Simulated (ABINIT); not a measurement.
# Mo (Im-3m): electron-phonon coupling, part 5 of 5

Aim: phonons of metallic Mo (Im-3m) and how strongly they couple to the electrons.

ABINIT 10.8.3; DFT LDA, scalar-relativistic, plane waves, PseudoDojo norm-conserving pseudopotentials.

So far, electron-phonon coupling constant: step 10 (electron-phonon sums) 0.449. Also logarithmic mean frequency weighted by the coupling (K): step 10 286. The relaxed cell has a = 3.113 Å (conventional setting).

**11. Electron-phonon sums**

The same sum with Gaussians of 0.14 eV shows how far λ hangs on the way of summing.

The input, eph.abi:

```
# electron-phonon driver
optdriver 7
eph_task 1
getwfk_filepath "nscfo_WFK"
getddb_filepath "all_DDB"
getdvdb_filepath "all_DVDB"
ddb_ngqpt 4 4 4
eph_intmeth 1
eph_fsmear 0.005
eph_fsewin 0.15
symdynmat 0
dipdip 0
dipquad 0
quadquad 0
ph_ngqpt 12 12 12
ph_nqshift 1
ph_qshift 0.0 0.0 0.0
ph_intmeth 1
ph_smear 3.0 meV
ph_ndivsm 8
ph_nqpath 6
ph_qpath 
    0.0 0.0 0.0
    0.5 -0.5 0.5
    0.0 0.0 0.5
    0.0 0.0 0.0
    0.25 0.25 0.25
    0.5 -0.5 0.5
prtphdos 0

# basis, mesh and filling
ecut 36.0
ngkpt 24 24 24
nshiftk 1
shiftk 0.0 0.0 0.0
istwfk *1
occopt 7
tsmear 0.01
nband 13
nstep 100
diemac 1000000.0
prtebands 0
prtgsr 0

# cell and atoms
acell 5.094382828 5.094382828 5.094382828
rprim 
    -0.5773502692 0.5773502692 0.5773502692
    0.5773502692 -0.5773502692 0.5773502692
    0.5773502692 0.5773502692 -0.5773502692
ntypat 1
znucl 42
natom 1
typat 1
xred 
    0.0 0.0 0.0
pp_dirpath "./pseudo"
pseudos "Mo.upf"
```

Command:

```
$ OMP_NUM_THREADS=1 mpirun -n 8 abinit eph.abi > eph.log
```

eph.abo, the main output file:

```text
[banners, grids, parts of the stress and lines that vanish by symmetry left out]
- input  file    -> eph.abi
- output file    -> eph.abo
- root for input  files -> ephi
- root for output files -> epho

 Symmetries : space group Im -3 m (#229); Bravais cI (body-center cubic)
================================================================================
 Values of the parameters that define the memory need of the present run
     intxc =       0    ionmov =       0      iscf =       7    lmnmax =       6
     lnmax =       6     mgfft =      30  mpssoang =       3    mqgrid =    3001
     natom =       1  nloc_mem =       1    nspden =       1   nspinor =       1
    nsppol =       1      nsym =      48    n1xccc =    2501    ntypat =       1
    occopt =       7   xclevel =       1
-    mband =          13        mffmem =           1         mkmem =          52
       mpw =        1088          nfft =       27000          nkpt =         413
================================================================================
================================================================================

--------------------------------------------------------------------------------
------------- Echo of variables that govern the present computation ------------
--------------------------------------------------------------------------------
-
- outvars: echo of selected default values
-   iomode0 =  0 , fftalg0 =312 , wfoptalg0 =  0
-
- outvars: echo of global parameters not present in the input file
-  max_nthreads =    1
-
 -outvars: echo values of preprocessed input variables --------
            acell      5.0943828280E+00  5.0943828280E+00  5.0943828280E+00 Bohr
              amu      9.59400000E+01
        ddb_ngqpt        4    4    4
           dipdip           0
          dipquad           0
             ecut      3.60000000E+01 Hartree
       eph_fsewin      1.50000000E-01 Hartree
       eph_fsmear      5.00000000E-03 Hartree
      eph_intmeth           1
-          fftalg         312
           istwfk        1    0    0    0    0    0    0    0    0    0
                         0    0    1    0    0    0    0    0    0    0
                         0    0    0    0    0    0    0    0    0    0
                         0    0    0    0    0    0    0    0    0    0
                         0    0    0    0    0    0    0    0    0    0
                       outvar_i_n : Printing only first  50 k-points.
              ixc       -1012
              kpt      0.00000000E+00  0.00000000E+00  0.00000000E+00
                       4.16666667E-02  0.00000000E+00  0.00000000E+00
                       8.33333333E-02  0.00000000E+00  0.00000000E+00
                       1.25000000E-01  0.00000000E+00  0.00000000E+00
                       [...]
                       outvar_i_n : Printing only first  50 k-points.
         kptrlatt       24    0    0      0   24    0      0    0   24
          kptrlen      1.22265188E+02
P           mkmem          52
            natom           1
            nband          13
            ngfft          30      30      30
             nkpt         413
            nstep         100
             nsym          48
           ntypat           1
              occ      2.000000  2.000000  2.000000  2.000000  2.000000  2.000000
                       2.000000  0.000000  0.000000  0.000000  0.000000  0.000000
                       0.000000
                       2.000000  2.000000  2.000000  2.000000  2.000000  2.000000
                       [...]
                       prtocc : prtvol=0, do not print more k-points.
           occopt           7
        optdriver           7
       ph_intmeth        1
        ph_ndivsm           8
         ph_ngqpt       12   12   12
        ph_nqpath           6
         ph_smear      1.10247967E-04 Hartree
        prtebands           0
           prtgsr           0
         prtphdos           0
         quadquad           0
            rprim     -5.7735026920E-01  5.7735026920E-01  5.7735026920E-01
                       5.7735026920E-01 -5.7735026920E-01  5.7735026920E-01
                       5.7735026920E-01  5.7735026920E-01 -5.7735026920E-01
          spgroup         229
        symdynmat        0
           symrel      1  0  0   0  1  0   0  0  1      -1  0  0   0 -1  0   0  0 -1
                      -1 -1 -1   0  0  1   0  1  0       1  1  1   0  0 -1   0 -1  0
                       0  1  0   1  0  0  -1 -1 -1       0 -1  0  -1  0  0   1  1  1
                       0  0  1  -1 -1 -1   1  0  0       0  0 -1   1  1  1  -1  0  0
                       [...]
            typat      1
              wtk        0.00007    0.00087    0.00087    0.00087    0.00087    0.00087
                         0.00087    0.00087    0.00087    0.00087    0.00087    0.00087
                         0.00043    0.00174    0.00347    0.00347    0.00347    0.00347
                         0.00347    0.00347    0.00347    0.00347    0.00347    0.00347
                       [...]
                       outvars : Printing only first  50 k-points.
            znucl       42.00000

================================================================================

 chkinp: Checking input parameters for consistency.

================================================================================
== DATASET  1 ==================================================================
-   mpi_nproc: 8, omp_nthreads: 1 (-1 if OMP is not activated)

--- !DatasetInfo
iteration_state: {dtset: 1, }
dimensions: {natom: 1, nkpt: 413, mband: 13, nsppol: 1, nspinor: 1, nspden: 1, mpw: 1088, }
cutoff_energies: {ecut:  36.0, pawecutdg:  -1.0, }
electrons: {nelect:   1.40000000E+01, charge:   0.00000000E+00, occopt:   7.00000000E+00, tsmear:   1.00000000E-02, }
meta: {optdriver: 7, eph_task: 1, }
...

 mkfilename: getwfk from: nscfo_WFK

 mkfilename: getddb from: all_DDB

 mkfilename: getdvdb from: all_DVDB

- Reading GS states from WFK file: nscfo_WFK
- Reading DDB from file: all_DDB
- Reading DVDB from file: all_DVDB

  ==== Info on the Cryst% object ====
 Real(R)+Recip(G) space primitive vectors, cartesian coordinates (Bohr,Bohr^-1):
 R(1)= -2.9412433  2.9412433  2.9412433  G(1)=  0.0000000  0.1699961  0.1699961
 R(2)=  2.9412433 -2.9412433  2.9412433  G(2)=  0.1699961  0.0000000  0.1699961
 R(3)=  2.9412433  2.9412433 -2.9412433  G(3)=  0.1699961  0.1699961  0.0000000
 Unit cell volume ucvol=  1.0177775E+02 bohr^3
 Angles (23,13,12)=  1.09471221E+02  1.09471221E+02  1.09471221E+02 degrees
 Time-reversal symmetry is present
 Reduced atomic positions [iatom, xred, symbol]:
    1)    0.0000000  0.0000000  0.0000000  Mo

 DDB file with 8 blocks has been read.
- Cannot find dielectric tensor and Born effective charges in DDB file: all_DDB
 Values initialized with zeros.
- Cannot find quadrupole tensor in DDB file: all_DDB
 Values initialized with zeros.
       Homogeneous q point set in the B.Z.
 Grid q points  :       64
  1)   0.00000000E+00  0.00000000E+00  0.00000000E+00
  2)   2.50000000E-01  0.00000000E+00  0.00000000E+00
  3)   5.00000000E-01  0.00000000E+00  0.00000000E+00
  4)  -2.50000000E-01  0.00000000E+00  0.00000000E+00
  5)   0.00000000E+00  2.50000000E-01  0.00000000E+00
  6)   2.50000000E-01  2.50000000E-01  0.00000000E+00
  7)   5.00000000E-01  2.50000000E-01  0.00000000E+00
  8)  -2.50000000E-01  2.50000000E-01  0.00000000E+00
  9)   0.00000000E+00  5.00000000E-01  0.00000000E+00
 10)   2.50000000E-01  5.00000000E-01  0.00000000E+00
 11)   5.00000000E-01  5.00000000E-01  0.00000000E+00
 12)  -2.50000000E-01  5.00000000E-01  0.00000000E+00
 13)   0.00000000E+00 -2.50000000E-01  0.00000000E+00
 14)   2.50000000E-01 -2.50000000E-01  0.00000000E+00
[...]
58)   2.50000000E-01  5.00000000E-01 -2.50000000E-01
 59)   5.00000000E-01  5.00000000E-01 -2.50000000E-01
 60)  -2.50000000E-01  5.00000000E-01 -2.50000000E-01
 61)   0.00000000E+00 -2.50000000E-01 -2.50000000E-01
 62)   2.50000000E-01 -2.50000000E-01 -2.50000000E-01
 63)   5.00000000E-01 -2.50000000E-01 -2.50000000E-01
 64)  -2.50000000E-01 -2.50000000E-01 -2.50000000E-01

 The interatomic forces have been obtained

--- Pseudopotential description ------------------------------------------------
- pspini: atom type   1  psp file is ./pseudo/Mo.upf

   2.22222071E+02                                ecore*ucvol(ha*bohr**3)
--------------------------------------------------------------------------------

 Linear tetrahedron method.
 Mesh step:  10.0 (meV) with npts: 9096
 From emin: -47.8 to emax:  43.2 (eV)
 Number of k-points in the IBZ: 413
 Fermi level:   1.77760499E+01 (eV)
 Total electron DOS at Fermi level in states/eV:   5.84010984E-01
 Total number of electrons at eF:   14.0

- Writing electron DOS to file: epho_EDOS

 ==== Fermi surface info ====
 FS integration done with gaussian method and broadening:  0.1 (meV)
 Total number of k-points in the full mesh: 13824
 For spin: 1
    Number of BZ k-points close to the Fermi surface: 13823 [100.0 %]
    Maximum number of bands crossing the Fermi level: 6
    min band: 5
    Max band: 10

 q-point =    0.000000E+00    0.000000E+00    0.000000E+00
 Mode number    Frequency (Ha)  Linewidth (Ha)  Lambda(q,n)
    1        0.000000E+00    0.000000E+00    0.000000E+00
    2        0.000000E+00    0.000000E+00    0.000000E+00
    3        0.000000E+00    0.000000E+00    0.000000E+00

 q-point =    2.500000E-01    0.000000E+00    0.000000E+00
 Mode number    Frequency (Ha)  Linewidth (Ha)  Lambda(q,n)
    1        5.368710E-04    1.664156E-06    1.156465E-01
    2        6.267513E-04    1.675329E-06    8.542559E-02
    3        9.322942E-04    6.405027E-06    1.476024E-01

 q-point =    5.000000E-01    0.000000E+00    0.000000E+00
 Mode number    Frequency (Ha)  Linewidth (Ha)  Lambda(q,n)
    1        7.263387E-04    1.670316E-05    6.341597E-01
    2        9.356551E-04    2.401764E-06    5.495121E-02
    3        1.273093E-03    9.885327E-06    1.221657E-01

 q-point =    2.500000E-01    2.500000E-01    0.000000E+00
 Mode number    Frequency (Ha)  Linewidth (Ha)  Lambda(q,n)
    1        8.803507E-04    4.135277E-06    1.068739E-01
    2        9.431570E-04    4.011354E-06    9.032366E-02
    3        1.130179E-03    4.763329E-06    7.469558E-02

 q-point =    2.500000E-01    2.500000E-01    2.500000E-01
 Mode number    Frequency (Ha)  Linewidth (Ha)  Lambda(q,n)
    1        1.000849E-03    1.170454E-05    2.340430E-01
    2        1.000849E-03    1.170454E-05    2.340430E-01
[...]
q-point =   -2.500000E-01    2.500000E-01    2.500000E-01
 Mode number    Frequency (Ha)  Linewidth (Ha)  Lambda(q,n)
[...]
3        1.130591E-03    1.378794E-05    2.160562E-01

 q-point =    5.000000E-01    5.000000E-01    2.500000E-01
 Mode number    Frequency (Ha)  Linewidth (Ha)  Lambda(q,n)
    1        8.399071E-04    1.368003E-05    3.884212E-01
    2        1.032653E-03    1.087793E-05    2.043224E-01
    3        1.129301E-03    1.032865E-05    1.622192E-01

 q-point =    5.000000E-01    5.000000E-01    5.000000E-01
 Mode number    Frequency (Ha)  Linewidth (Ha)  Lambda(q,n)
    1        9.118109E-04    2.974479E-05    7.166049E-01
    2        9.118109E-04    2.974479E-05    7.166049E-01
    3        9.118109E-04    2.974480E-05    7.166052E-01

 lambda=   0.4940

== END DATASET(S) ==============================================================
================================================================================

 -outvars: echo values of variables after computation
            acell      5.0943828280E+00  5.0943828280E+00  5.0943828280E+00 Bohr
           etotal      0.0000000000E+00
            fcart      0.0000000000E+00  0.0000000000E+00  0.0000000000E+00
           strten      0.0000000000E+00  0.0000000000E+00  0.0000000000E+00
================================================================================
```

Run time: 91 s. Hardware: 8 MPI ranks of Intel Xeon 6975P-C (Granite Rapids), shared host; 12 min of CPU time.

Numbers from this step:

* electron-phonon coupling constant: 0.494
* logarithmic mean frequency weighted by the coupling: 277.5 K

Couplings of single modes at the solved wavevectors; frequencies and widths converted from Hartree. Mode couplings:

```csv
q (fractions),mode,frequency (cm⁻¹),lambda,linewidth (GHz)
0.25 0 0,1,117.8,0.1156,10.95
0.25 0 0,2,137.6,0.0854,11.02
0.25 0 0,3,204.6,0.1476,42.14
0.5 0 0,1,159.4,0.6342,109.9
0.5 0 0,2,205.4,0.055,15.8
0.5 0 0,3,279.4,0.1222,65.04
0.25 0.25 0,1,193.2,0.1069,27.21
0.25 0.25 0,2,207,0.0903,26.39
0.25 0.25 0,3,248,0.0747,31.34
0.25 0.25 0.25,1,219.7,0.234,77.01
0.25 0.25 0.25,2,219.7,0.234,77.01
0.25 0.25 0.25,3,219.7,0.234,77.01
-0.25 0.25 0.25,1,151.7,0.1772,27.82
-0.25 0.25 0.25,2,151.7,0.1772,27.82
-0.25 0.25 0.25,3,248.1,0.2161,90.72
0.5 0.5 0.25,1,184.3,0.3884,90.01
0.5 0.5 0.25,2,226.6,0.2043,71.57
0.5 0.5 0.25,3,247.9,0.1622,67.96
0.5 0.5 0.5,1,200.1,0.7166,195.7
0.5 0.5 0.5,2,200.1,0.7166,195.7
0.5 0.5 0.5,3,200.1,0.7166,195.7
```

ω_log is not in the output file: it is worked out here from the mode couplings with the weights of the stars. The run also writes an interpolated α²F; it is smeared by 3 meV, which distorts soft spectra, and is not used here.

λ sums to 0.49 on the q mesh, where the acoustic modes at Γ count as zero, against 0.45 by tetrahedra; the strongest single coupling, 0.72, is that of mode 1 at q = (0.5 0.5 0.5).

**12. Coupling on the Fermi surface**

The same sum with Gaussians of 0.27 eV shows how far λ hangs on the way of summing.

Edit eph.abi of step 11 so:

```diff
@@ -8,3 +8,3 @@
 eph_intmeth 1
-eph_fsmear 0.005
+eph_fsmear 0.01
 eph_fsewin 0.15
```

eph.abo, the main output file:

```text
[banners, grids, parts of the stress and lines that vanish by symmetry left out]
- input  file    -> eph.abi
- output file    -> eph.abo
- root for input  files -> ephi
[...]
Symmetries : space group Im -3 m (#229); Bravais cI (body-center cubic)
[...]
mpw =        1088          nfft =       27000          nkpt =         413
[...]
== DATASET  1 ==================================================================
[...]
cutoff_energies: {ecut:  36.0, pawecutdg:  -1.0, }
[...]
Total number of k-points in the full mesh: 13824
[...]
lambda=   0.5789
[...]
fcart      0.0000000000E+00  0.0000000000E+00  0.0000000000E+00
           strten      0.0000000000E+00  0.0000000000E+00  0.0000000000E+00
================================================================================

[key lines of the parts left out:]
Fermi level:   1.77760499E+01 (eV)
```

Elapsed: 92 s, on 8 MPI ranks.

Numbers from this step:

```
electron-phonon coupling constant                   : 0.5789
logarithmic mean frequency weighted by the coupling : 276.1 K
```

Couplings of single modes at the solved wavevectors; frequencies and widths converted from Hartree. Mode couplings:

```csv
q (fractions),mode,frequency (cm⁻¹),lambda,linewidth (GHz)
0.25 0 0,1,117.8,0.1081,10.23
0.25 0 0,2,137.6,0.11,14.19
0.25 0 0,3,204.6,0.1258,35.91
0.5 0 0,1,159.4,0.7088,122.8
0.5 0 0,2,205.4,0.0647,18.61
0.5 0 0,3,279.4,0.1029,54.78
0.25 0.25 0,1,193.2,0.1404,35.73
0.25 0.25 0,2,207,0.1046,30.58
0.25 0.25 0,3,248,0.0893,37.47
0.25 0.25 0.25,1,219.7,0.2127,69.99
0.25 0.25 0.25,2,219.7,0.2127,69.99
0.25 0.25 0.25,3,219.7,0.2127,69.99
-0.25 0.25 0.25,1,151.7,0.277,43.49
-0.25 0.25 0.25,2,151.7,0.277,43.49
-0.25 0.25 0.25,3,248.1,0.2006,84.23
0.5 0.5 0.25,1,184.3,0.4677,108.4
0.5 0.5 0.25,2,226.6,0.2768,96.98
0.5 0.5 0.25,3,247.9,0.1975,82.76
0.5 0.5 0.5,1,200.1,0.8447,230.7
0.5 0.5 0.5,2,200.1,0.8447,230.7
0.5 0.5 0.5,3,200.1,0.8447,230.7
```

ω_log is not in the output file: it is worked out here from the mode couplings with the weights of the stars. The run also writes an interpolated α²F; it is smeared by 3 meV, which distorts soft spectra, and is not used here.

λ sums to 0.58 on the q mesh, where the acoustic modes at Γ count as zero, against 0.45 by tetrahedra; the strongest single coupling, 0.84, is that of mode 1 at q = (0.5 0.5 0.5).

**13. The ways of summing compared**

On a dense enough mesh, tetrahedra and narrow Gaussians give the same coupling.

λ by way of summing:

```csv
Fermi-surface sums,lambda (q mesh),ω_log (K),CPU time (s)
tetrahedra,0.4493,285.5,326.9
Gaussian 0.005 Ha,0.494,277.5,728
Gaussian 0.01 Ha,0.5789,276.1,729.7
```

An estimate of Tc was made after this but is left out: it hangs exponentially on λ, which these sums or this cell don't settle.

On the q mesh λ spans 0.45 to 0.58, so the value hangs on the way of summing and is not settled.

**14. Results**

| Quantity | Value |
| --- | --- |
| space group after relaxation | Im-3m |
| volume per atom | 15.1 Å³ |
| q mesh | 4×4×4 |
| lowest mode on the q mesh (acoustic ones at the zone centre apart) | 117.9 cm⁻¹ |
| zero-point energy per atom | 37.0 meV |
| heat capacity at 300 K | 23.1 J/(mol atoms K) |
| vibrational entropy at 300 K | 27.8 J/(mol atoms K) |
| electron-phonon coupling constant | 0.449 |
| logarithmic mean frequency weighted by the coupling | 285.5 K |
| density of states at the Fermi level | 0.584 states/eV/cell |
| imaginary modes on the q mesh | none |

In words: These meshes don't fix the electron-phonon coupling of Mo (Im-3m): λ on the q mesh runs from 0.45 to 0.58 with the way of summing. Mo (Im-3m) is dynamically stable on the 4×4×4 mesh; its spectrum reaches 279 cm⁻¹. The base run prints -0.61 GPa, mostly the error of a finite basis; the relaxation, with a smoothed and higher cutoff, had brought the cell to rest. These are harmonic frequencies at zero temperature: anharmonic shifts and linewidths and thermal expansion are left out. In a metal the frequencies hang on the k mesh and the smearing, most of all near Kohn anomalies.

[Host names and launcher messages were left out of these logs when they were recorded.]

[Logs are printed without paths, hosts, clocks, repeated set-up lines and the standing remarks that a program may print on its own settings, such as how far it seeks lower states.]

[Hosts, paths, dates, database ids (printed as entryN), source tags and the programs' standing remarks are cut or masked in the printed files.]
